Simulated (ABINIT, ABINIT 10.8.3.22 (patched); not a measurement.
# Na2H6Pt (Fm-3m): changed settings of a GW run in ABINIT

Aim: change inputs of a GW run on Na2H6Pt (Fm-3m) and see what moves.

Program: ABINIT 10.8.3.22 (patched build). Level of theory: LDA and many-body steps on it, plane waves. Results are calculated unless marked as measured.

### Step 1. The starting structure

Symmetry: Fm-3m, No. 225, cubic system. The conventional cell has a = 7.259 Å, b = 7.259 Å, c = 7.259 Å, α = 90.00°, β = 90.00°, γ = 90.00°. Nearest to Na lie 12 H at 2.57 Å. Nearest to H lie 1 Pt at 1.64 Å and 4 H at 2.32 Å and 4 Na at 2.57 Å. Nearest to Pt lie 6 H at 1.64 Å. Farther neighbours are not listed.

Coordinates:

```cif
data_structure
_symmetry_space_group_name_H-M 'P 1'
_symmetry_Int_Tables_number 1
_cell_length_a 5.1326
_cell_length_b 5.1326
_cell_length_c 5.1326
_cell_angle_alpha 60.000
_cell_angle_beta 60.000
_cell_angle_gamma 60.000
_cell_volume 95.61
loop_
_atom_site_label
_atom_site_type_symbol
_atom_site_fract_x
_atom_site_fract_y
_atom_site_fract_z
_atom_site_occupancy
Na1 Na 0.75000 0.75000 0.75000 1
Na2 Na 0.25000 0.25000 0.25000 1
H3 H 0.77446 0.77446 0.22554 1
H4 H 0.22554 0.77446 0.22554 1
H5 H 0.77446 0.22554 0.22554 1
H6 H 0.22554 0.22554 0.77446 1
H7 H 0.77446 0.22554 0.77446 1
H8 H 0.22554 0.77446 0.77446 1
Pt9 Pt 0.00000 0.00000 0.00000 1
```

The cell and positions are those that the Materials Project relaxed with its own functionals (PBE, PBE+U or r2SCAN), kept fixed. Spin-orbit coupling is left out unless a step names it.

### Step 2. Screening, 2×2×2 mesh, 53 bands, screening to 87.1 eV

This step: ABINIT 10.8.3.22 (patched build); RPA screening on LDA, plane waves, norm-conserving pseudopotentials.

The RPA dielectric matrix is built and inverted for each q.

Input file run.abi:

```
acell 3*1.0 Angstrom
rprim 
  0.000000000000 3.629315950000 3.629315950000
  3.629315950000 0.000000000000 3.629315950000
  3.629315950000 3.629315950000 0.000000000000
ntypat 3
znucl 11 1 78
natom 9
typat 1 1 2 2 2 2 2 2 3
xred 
  0.750000000000 0.750000000000 0.750000000000
  0.250000000000 0.250000000000 0.250000000000
  0.774464350000 0.774464350000 0.225535650000
  0.225535650000 0.774464350000 0.225535650000
  0.774464350000 0.225535650000 0.225535650000
  0.225535650000 0.225535650000 0.774464350000
  0.774464350000 0.225535650000 0.774464350000
  0.225535650000 0.774464350000 0.774464350000
  0.000000000000 0.000000000000 0.000000000000
pp_dirpath "pseudos"
pseudos "Na.upf, H.upf, Pt.upf"
ecut 38
ngkpt 2 2 2
nshiftk 1
shiftk 0 0 0
kptopt 1
chksymbreak 0
istwfk *1
occopt 1
irdwfk 1
optdriver 3
nband 53
ecuteps 3.2
inclvkb 2
awtr 1
symchi 1
indata_prefix "in"
outdata_prefix "out"
tmpdata_prefix "tmp"
```

On the command line:

```
$ abinit run.abi > log
```

The log of the run:

```text
.Version 10.8.3.22 of ABINIT. v10.8.2 released Aug 2026.

 Symmetries : space group Fm -3 m (#225); Bravais cF (face-center cubic)
[... echo of the input left out ...]
== DATASET  1 ==================================================================
-   mpi_nproc: 1, omp_nthreads: -1 (-1 if OMP is not activated)

--- !DatasetInfo
iteration_state: {dtset: 1, }
dimensions: {natom: 9, nkpt: 3, mband: 53, nsppol: 1, nspinor: 1, nspden: 1, mpw: 7239, }
cutoff_energies: {ecut:  38.0, pawecutdg:  -1.0, }
electrons: {nelect:   4.20000000E+01, charge:   0.00000000E+00, occopt:   1.00000000E+00, tsmear:   1.00000000E-02, }

 SCREENING: Calculation of the susceptibility and dielectric matrices

 Based on a program developped by R.W. Godby, V. Olevano, G. Onida, and L. Reining.
 Incorporated in ABINIT by V. Olevano, G.-M. Rignanese, and M. Torrent.
.Using double precision arithmetic ; gwpc =  8

[... cell and pseudopotentials left out ...]
--------------------------------------------------------------------------------

 ==== K-mesh for the wavefunctions ====
 Number of points in the irreducible wedge :     3
[... list of points left out ...]
 Together with 48 symmetry operations and time-reversal symmetry
 yields     8 points in the full Brillouin Zone.

 ==== Q-mesh for the screening function ====
 Number of points in the irreducible wedge :     3
[... list of points left out ...]
 Together with 48 symmetry operations and time-reversal symmetry
 yields     8 points in the full Brillouin Zone.

 setmesh: FFT mesh size selected  =    36x   36x   36
          total number of points  =        46656

 vcoul_init : cutoff-mode = AUXILIARY_FUNCTION
 q-points for optical limit:   1
     1)      0.000010    0.000020    0.000030

- screening: taking advantage of time-reversal symmetry
- Maximum band index for partially occupied states nbvw = 21
- Remaining bands to be divided among processors   nbcw = 32
- Number of bands treated by each node ~32

 Number of electrons calculated from density =   42.0000; Expected =   42.0000
 average of density, n =  0.065095
 r_s =    1.5421
 omega_plasma =   24.6110 [eV]

 calculating chi0 at frequencies [eV] :
  1    0.000000E+00    0.000000E+00
  2    0.000000E+00    2.461103E+01

--------------------------------------------------------------------------------
  q-point number  1        q = ( 0.000000, 0.000000, 0.000000) [r.l.u.]
--------------------------------------------------------------------------------
[... chi0 elements left out ...]
 For q-point:  0.000010 0.000020 0.000030
  dielectric constant =   4.0941
  dielectric constant without local fields =   5.0442

  Average fulfillment of the sum rule on Im[epsilon] for q-point    1 :     27.61  [%]
[... wings left out ...]
  q-point number  2        q = ( 0.500000, 0.000000, 0.000000) [r.l.u.]
--------------------------------------------------------------------------------
[... chi0 elements left out ...]
  Average fulfillment of the sum rule on Im[epsilon] for q-point    2 :     34.93  [%]

 [... 1 further q-points ...]
```

The job ended after 17 s (1 MPI rank of Arm Neoverse V1, shared host; peak memory 0.36 GiB).

This step gave:

```
ε∞ with local fields, on this mesh, along the program's q direction : 4.094
the same without local fields                                       : 5.044
plasma frequency                                                    : 24.61 eV
plane waves in the screening matrix                                 : 169
```

Local fields lower ε∞ by 19 %. On a Γ-centred mesh this coarse the value itself is usually too large, while a short band sum pulls it down.

### Step 3. Base

The self-energy is evaluated for the states that the input lists, and the levels follow from it, in one-shot runs by the linearised quasiparticle equation.

This step: G0W0 on LDA, plane waves, norm-conserving pseudopotentials.

run.abi, as its differences from that of step 2:

```diff
@@ -30,8 +30,19 @@
 irdwfk 1
-optdriver 3
+optdriver 4
 nband 53
+gwcalctyp 0
+ecutsigx 38
+symsigma 1
+nkptgw 3
+kptgw 
+  0.5000000000 0.0000000000 0.0000000000
+  0.5000000000 0.5000000000 0.0000000000
+  0.0000000000 0.0000000000 0.0000000000
+bdgw 
+  20 23
+  20 23
+  19 24
 ecuteps 3.2
-inclvkb 2
-awtr 1
-symchi 1
+irdscr 1
+ppmodel 1
 indata_prefix "in"
```

On the command line:

```
$ abinit run.abi > log
```

The log of the run:

```text
.Version 10.8.3.22 of ABINIT. v10.8.2 released Aug 2026.

 Symmetries : space group Fm -3 m (#225); Bravais cF (face-center cubic)
[... echo of the input left out ...]
== DATASET  1 ==================================================================
-   mpi_nproc: 1, omp_nthreads: -1 (-1 if OMP is not activated)

--- !DatasetInfo
iteration_state: {dtset: 1, }
dimensions: {natom: 9, nkpt: 3, mband: 53, nsppol: 1, nspinor: 1, nspden: 1, mpw: 7239, }
cutoff_energies: {ecut:  38.0, pawecutdg:  -1.0, }
electrons: {nelect:   4.20000000E+01, charge:   0.00000000E+00, occopt:   1.00000000E+00, tsmear:   1.00000000E-02, }

 SIGMA: Calculation of the GW corrections

 Based on a program developped by R.W. Godby, V. Olevano, G. Onida, and L. Reining.
 Incorporated in ABINIT by V. Olevano, G.-M. Rignanese, and M. Torrent.
.Using double precision arithmetic ; gwpc =  8

[... cell and pseudopotentials left out ...]
--------------------------------------------------------------------------------

 ==== K-mesh for the wavefunctions ====
 Number of points in the irreducible wedge :     3
[... list of points left out ...]
 Together with 48 symmetry operations and time-reversal symmetry
 yields     8 points in the full Brillouin Zone.

 ==== Q-mesh for screening function ====
 Number of points in the irreducible wedge :     3
[... list of points left out ...]
 Together with 48 symmetry operations and time-reversal symmetry
 yields     8 points in the full Brillouin Zone.

 vcoul_init : cutoff-mode = AUXILIARY_FUNCTION
 q-points for optical limit:   1
     1)      0.000010    0.000020    0.000030
 setmesh: FFT mesh size selected  =    54x   54x   54
          total number of points  =       157464

 Number of electrons calculated from density =   42.0000; Expected =   42.0000
 average of density, n =  0.065095
 r_s =    1.5421
 omega_plasma =   24.6110 [eV]

 === KS Band Gaps ===
  >>>> For spin  1
   Minimum direct gap =   4.1149 [eV], located at k-point      :   0.5000  0.5000  0.0000
   Fundamental gap    =   3.3410 [eV], Top of valence bands at :   0.5000  0.0000  0.0000
                                       Bottom of conduction at :   0.5000  0.5000  0.0000
 SIGMA fundamental parameters:
 PLASMON POLE MODEL  1
 number of plane-waves for SigmaX                 7239
 number of plane-waves for SigmaC and W            169
 number of plane-waves for wavefunctions          7239
 number of bands                                    53
 number of independent spin polarizations            1
 number of spinorial components                      1
 number of k-points in IBZ                           3
 number of q-points in IBZ                           3
 number of symmetry operations                      48
 number of k-points in BZ                            8
 number of q-points in BZ                            8
 number of frequencies for dSigma/dE                 9
 frequency step for dSigma/dE [eV]                0.25
 number of omega for Sigma on real axis              0
 max omega for Sigma on real axis  [eV]           0.00
 zcut for avoiding poles [eV]                     0.10

 EPSILON^-1 parameters (SCR file):
 dimension of the eps^-1 matrix on file            169
 dimension of the eps^-1 matrix used               169
 number of plane-waves for wavefunctions          7239
 number of bands                                    53
 number of q-points in IBZ                           3
 number of frequencies                               2
 number of real frequencies                          1
 number of imag frequencies                          1

 matrix elements of self-energy operator (all in [eV])

 Perturbative Calculation

--- !SelfEnergy_ee
iteration_state: {dtset: 1, }
kpoint     : [   0.500,    0.000,    0.000, ]
spin       : 1
KS_gap     :    5.659
QP_gap     :    7.993
Delta_QP_KS:    2.334
data: !SigmaeeData |
     Band     E0 <VxcDFT>   SigX SigC(E0)      Z dSigC/dE  Sig(E)    E-E0       E
       20   0.268 -12.043 -14.985   2.361   0.817  -0.225 -12.518  -0.475  -0.207
       21   0.268 -12.043 -14.985   2.361   0.817  -0.225 -12.518  -0.475  -0.207
       22   5.927 -13.071  -8.494  -2.337   0.830  -0.205 -11.212   1.859   7.786
       23   5.927 -13.071  -8.494  -2.337   0.830  -0.205 -11.212   1.859   7.786

--- !SelfEnergy_ee
iteration_state: {dtset: 1, }
kpoint     : [   0.500,    0.500,    0.000, ]
spin       : 1
KS_gap     :    4.115
QP_gap     :    6.332
Delta_QP_KS:    2.217
data: !SigmaeeData |
     Band     E0 <VxcDFT>   SigX SigC(E0)      Z dSigC/dE  Sig(E)    E-E0       E
       20  -0.506 -11.507 -14.575   2.359   0.814  -0.228 -12.085  -0.578  -1.084
       21  -0.506 -11.507 -14.575   2.359   0.814  -0.228 -12.085  -0.578  -1.084
[...]
--- !SelfEnergy_ee
iteration_state: {dtset: 1, }
kpoint     : [   0.000,    0.000,    0.000, ]
spin       : 1
KS_gap     :    5.839
QP_gap     :    8.093
Delta_QP_KS:    2.254
data: !SigmaeeData |
     Band     E0 <VxcDFT>   SigX SigC(E0)      Z dSigC/dE  Sig(E)    E-E0       E
[...]
22   5.910  -9.452  -4.524  -2.865   0.846  -0.182  -7.707   1.745   7.655
       23   7.578 -14.647  -9.643  -2.434   0.820  -0.220 -12.541   2.106   9.685
       24   7.578 -14.647  -9.643  -2.434   0.820  -0.220 -12.541   2.106   9.685

 New Fermi energy :        9.263097E-02 Ha ,    2.520617E+00 eV

 === QP Band Gaps ===
  >>>> For spin  1
   Minimum direct gap =   6.3321 [eV], located at k-point      :   0.5000  0.5000  0.0000
   Fundamental gap    =   5.4550 [eV], Top of valence bands at :   0.5000  0.0000  0.0000
                                       Bottom of conduction at :   0.5000  0.5000  0.0000

== END DATASET(S) ==============================================================
================================================================================

 -outvars: echo values of variables after computation  --------
           etotal      0.0000000000E+00
            nband          53
             nkpt           3
          spgroup         225
 [... the other variables as echoed above ...]

 Calculation completed.
```

Wall time 11 s (1 MPI rank); peak memory 0.34 GiB.

Numbers from this step:

| Item | Value |
| --- | --- |
| G0W0 gap on the points computed | 5.455 eV |
| starting gap on the mesh | 3.341 eV |
| k of the valence top | 0.5, 0, 0 |
| k of the conduction bottom | 0.5, 0.5, 0 |
| Z at the valence top | 0.817 |
| Z at the conduction bottom | 0.836 |
| least direct G0W0 gap on the computed points | 6.332 eV |

The gap on the mesh goes from 3.34 eV to 5.46 eV, a correction of +2.11 eV.

### Step 4. Smaller part of the screening matrix

run.abi, as its differences from that of step 3:

```diff
@@ -44,3 +44,3 @@
   19 24
-ecuteps 3.2
+ecuteps 0.8
 irdscr 1
```

On the command line:

```
$ abinit run.abi > log
```

The log of the run:

```text
.Version 10.8.3.22 of ABINIT. v10.8.2 released Aug 2026.

 Symmetries : space group Fm -3 m (#225); Bravais cF (face-center cubic)
[... echo of the input left out ...]
== DATASET  1 ==================================================================
-   mpi_nproc: 1, omp_nthreads: -1 (-1 if OMP is not activated)

--- !DatasetInfo
iteration_state: {dtset: 1, }
dimensions: {natom: 9, nkpt: 3, mband: 53, nsppol: 1, nspinor: 1, nspden: 1, mpw: 7239, }
cutoff_energies: {ecut:  38.0, pawecutdg:  -1.0, }
electrons: {nelect:   4.20000000E+01, charge:   0.00000000E+00, occopt:   1.00000000E+00, tsmear:   1.00000000E-02, }

 SIGMA: Calculation of the GW corrections

 Based on a program developped by R.W. Godby, V. Olevano, G. Onida, and L. Reining.
 Incorporated in ABINIT by V. Olevano, G.-M. Rignanese, and M. Torrent.
.Using double precision arithmetic ; gwpc =  8

[... cell and pseudopotentials left out ...]
--------------------------------------------------------------------------------

 ==== K-mesh for the wavefunctions ====
 Number of points in the irreducible wedge :     3
[... list of points left out ...]
 Together with 48 symmetry operations and time-reversal symmetry
 yields     8 points in the full Brillouin Zone.

 ==== Q-mesh for screening function ====
 Number of points in the irreducible wedge :     3
[... list of points left out ...]
 Together with 48 symmetry operations and time-reversal symmetry
 yields     8 points in the full Brillouin Zone.

 vcoul_init : cutoff-mode = AUXILIARY_FUNCTION
 q-points for optical limit:   1
     1)      0.000010    0.000020    0.000030
 setmesh: FFT mesh size selected  =    54x   54x   54
          total number of points  =       157464

 Number of electrons calculated from density =   42.0000; Expected =   42.0000
[...]
Perturbative Calculation

--- !SelfEnergy_ee
iteration_state: {dtset: 1, }
kpoint     : [   0.500,    0.000,    0.000, ]
spin       : 1
KS_gap     :    5.659
QP_gap     :    8.087
Delta_QP_KS:    2.429
data: !SigmaeeData |
     Band     E0 <VxcDFT>   SigX SigC(E0)      Z dSigC/dE  Sig(E)    E-E0       E
       20   0.268 -12.043 -14.985   2.266   0.847  -0.181 -12.615  -0.572  -0.304
       21   0.268 -12.043 -14.985   2.266   0.847  -0.181 -12.615  -0.572  -0.304
       22   5.927 -13.071  -8.494  -2.398   0.852  -0.174 -11.215   1.856   7.783
[...]
--- !SelfEnergy_ee
iteration_state: {dtset: 1, }
kpoint     : [   0.500,    0.500,    0.000, ]
spin       : 1
KS_gap     :    4.115
QP_gap     :    6.341
Delta_QP_KS:    2.226
data: !SigmaeeData |
     Band     E0 <VxcDFT>   SigX SigC(E0)      Z dSigC/dE  Sig(E)    E-E0       E
[...]
--- !SelfEnergy_ee
iteration_state: {dtset: 1, }
kpoint     : [   0.000,    0.000,    0.000, ]
spin       : 1
KS_gap     :    5.839
QP_gap     :    8.102
Delta_QP_KS:    2.263
data: !SigmaeeData |
     Band     E0 <VxcDFT>   SigX SigC(E0)      Z dSigC/dE  Sig(E)    E-E0       E
[...]
23   7.578 -14.647  -9.643  -2.391   0.849  -0.178 -12.429   2.218   9.797
       24   7.578 -14.647  -9.643  -2.391   0.849  -0.178 -12.429   2.218   9.797

 New Fermi energy :        8.902495E-02 Ha ,    2.422492E+00 eV

 === QP Band Gaps ===
  >>>> For spin  1
   Minimum direct gap =   6.3406 [eV], located at k-point      :   0.5000  0.5000  0.0000
   Fundamental gap    =   5.4537 [eV], Top of valence bands at :   0.5000  0.0000  0.0000
                                       Bottom of conduction at :   0.5000  0.5000  0.0000

== END DATASET(S) ==============================================================
================================================================================

 -outvars: echo values of variables after computation  --------
           etotal      0.0000000000E+00
            nband          53
             nkpt           3
          spgroup         225
 [... the other variables as echoed above ...]

 Calculation completed.
```

The job ended after 6.7 s (1 MPI rank; peak memory 0.33 GiB).

This step gave:

* G0W0 gap on the points computed: 5.453 eV
* starting gap on the mesh: 3.341 eV
* k of the valence top: 0.5, 0, 0
* k of the conduction bottom: 0.5, 0.5, 0
* Z at the valence top: 0.847
* Z at the conduction bottom: 0.854
* least direct G0W0 gap on the computed points: 6.34 eV

(Part 1 of 3 ends here.)

[Paths, hosts, dates, memory and timing lines, banners, echoed tables and standing remarks are left out of the program output.]

[Logs are printed without paths, hosts, clocks, repeated set-up lines and the standing remarks that a program may print on its own settings, such as how far it seeks lower states.]

[Runs of the session that timed out or met a known fault of the program may be left out.]

[Hosts, paths, dates, database ids (printed as entryN), source tags and the programs' standing remarks are cut or masked in the printed files.]

[G0W0 gaps are taken among the corrected bands and points alone; a level outside them can change the order at an edge.]

[Where the unnamed code stands beside ABINIT at settings called matched, ABINIT's density can come from a denser mesh and the files from another edition; pairs whose starting gaps differed by over 0.03 eV were left out, so agreement reads better than it is.]
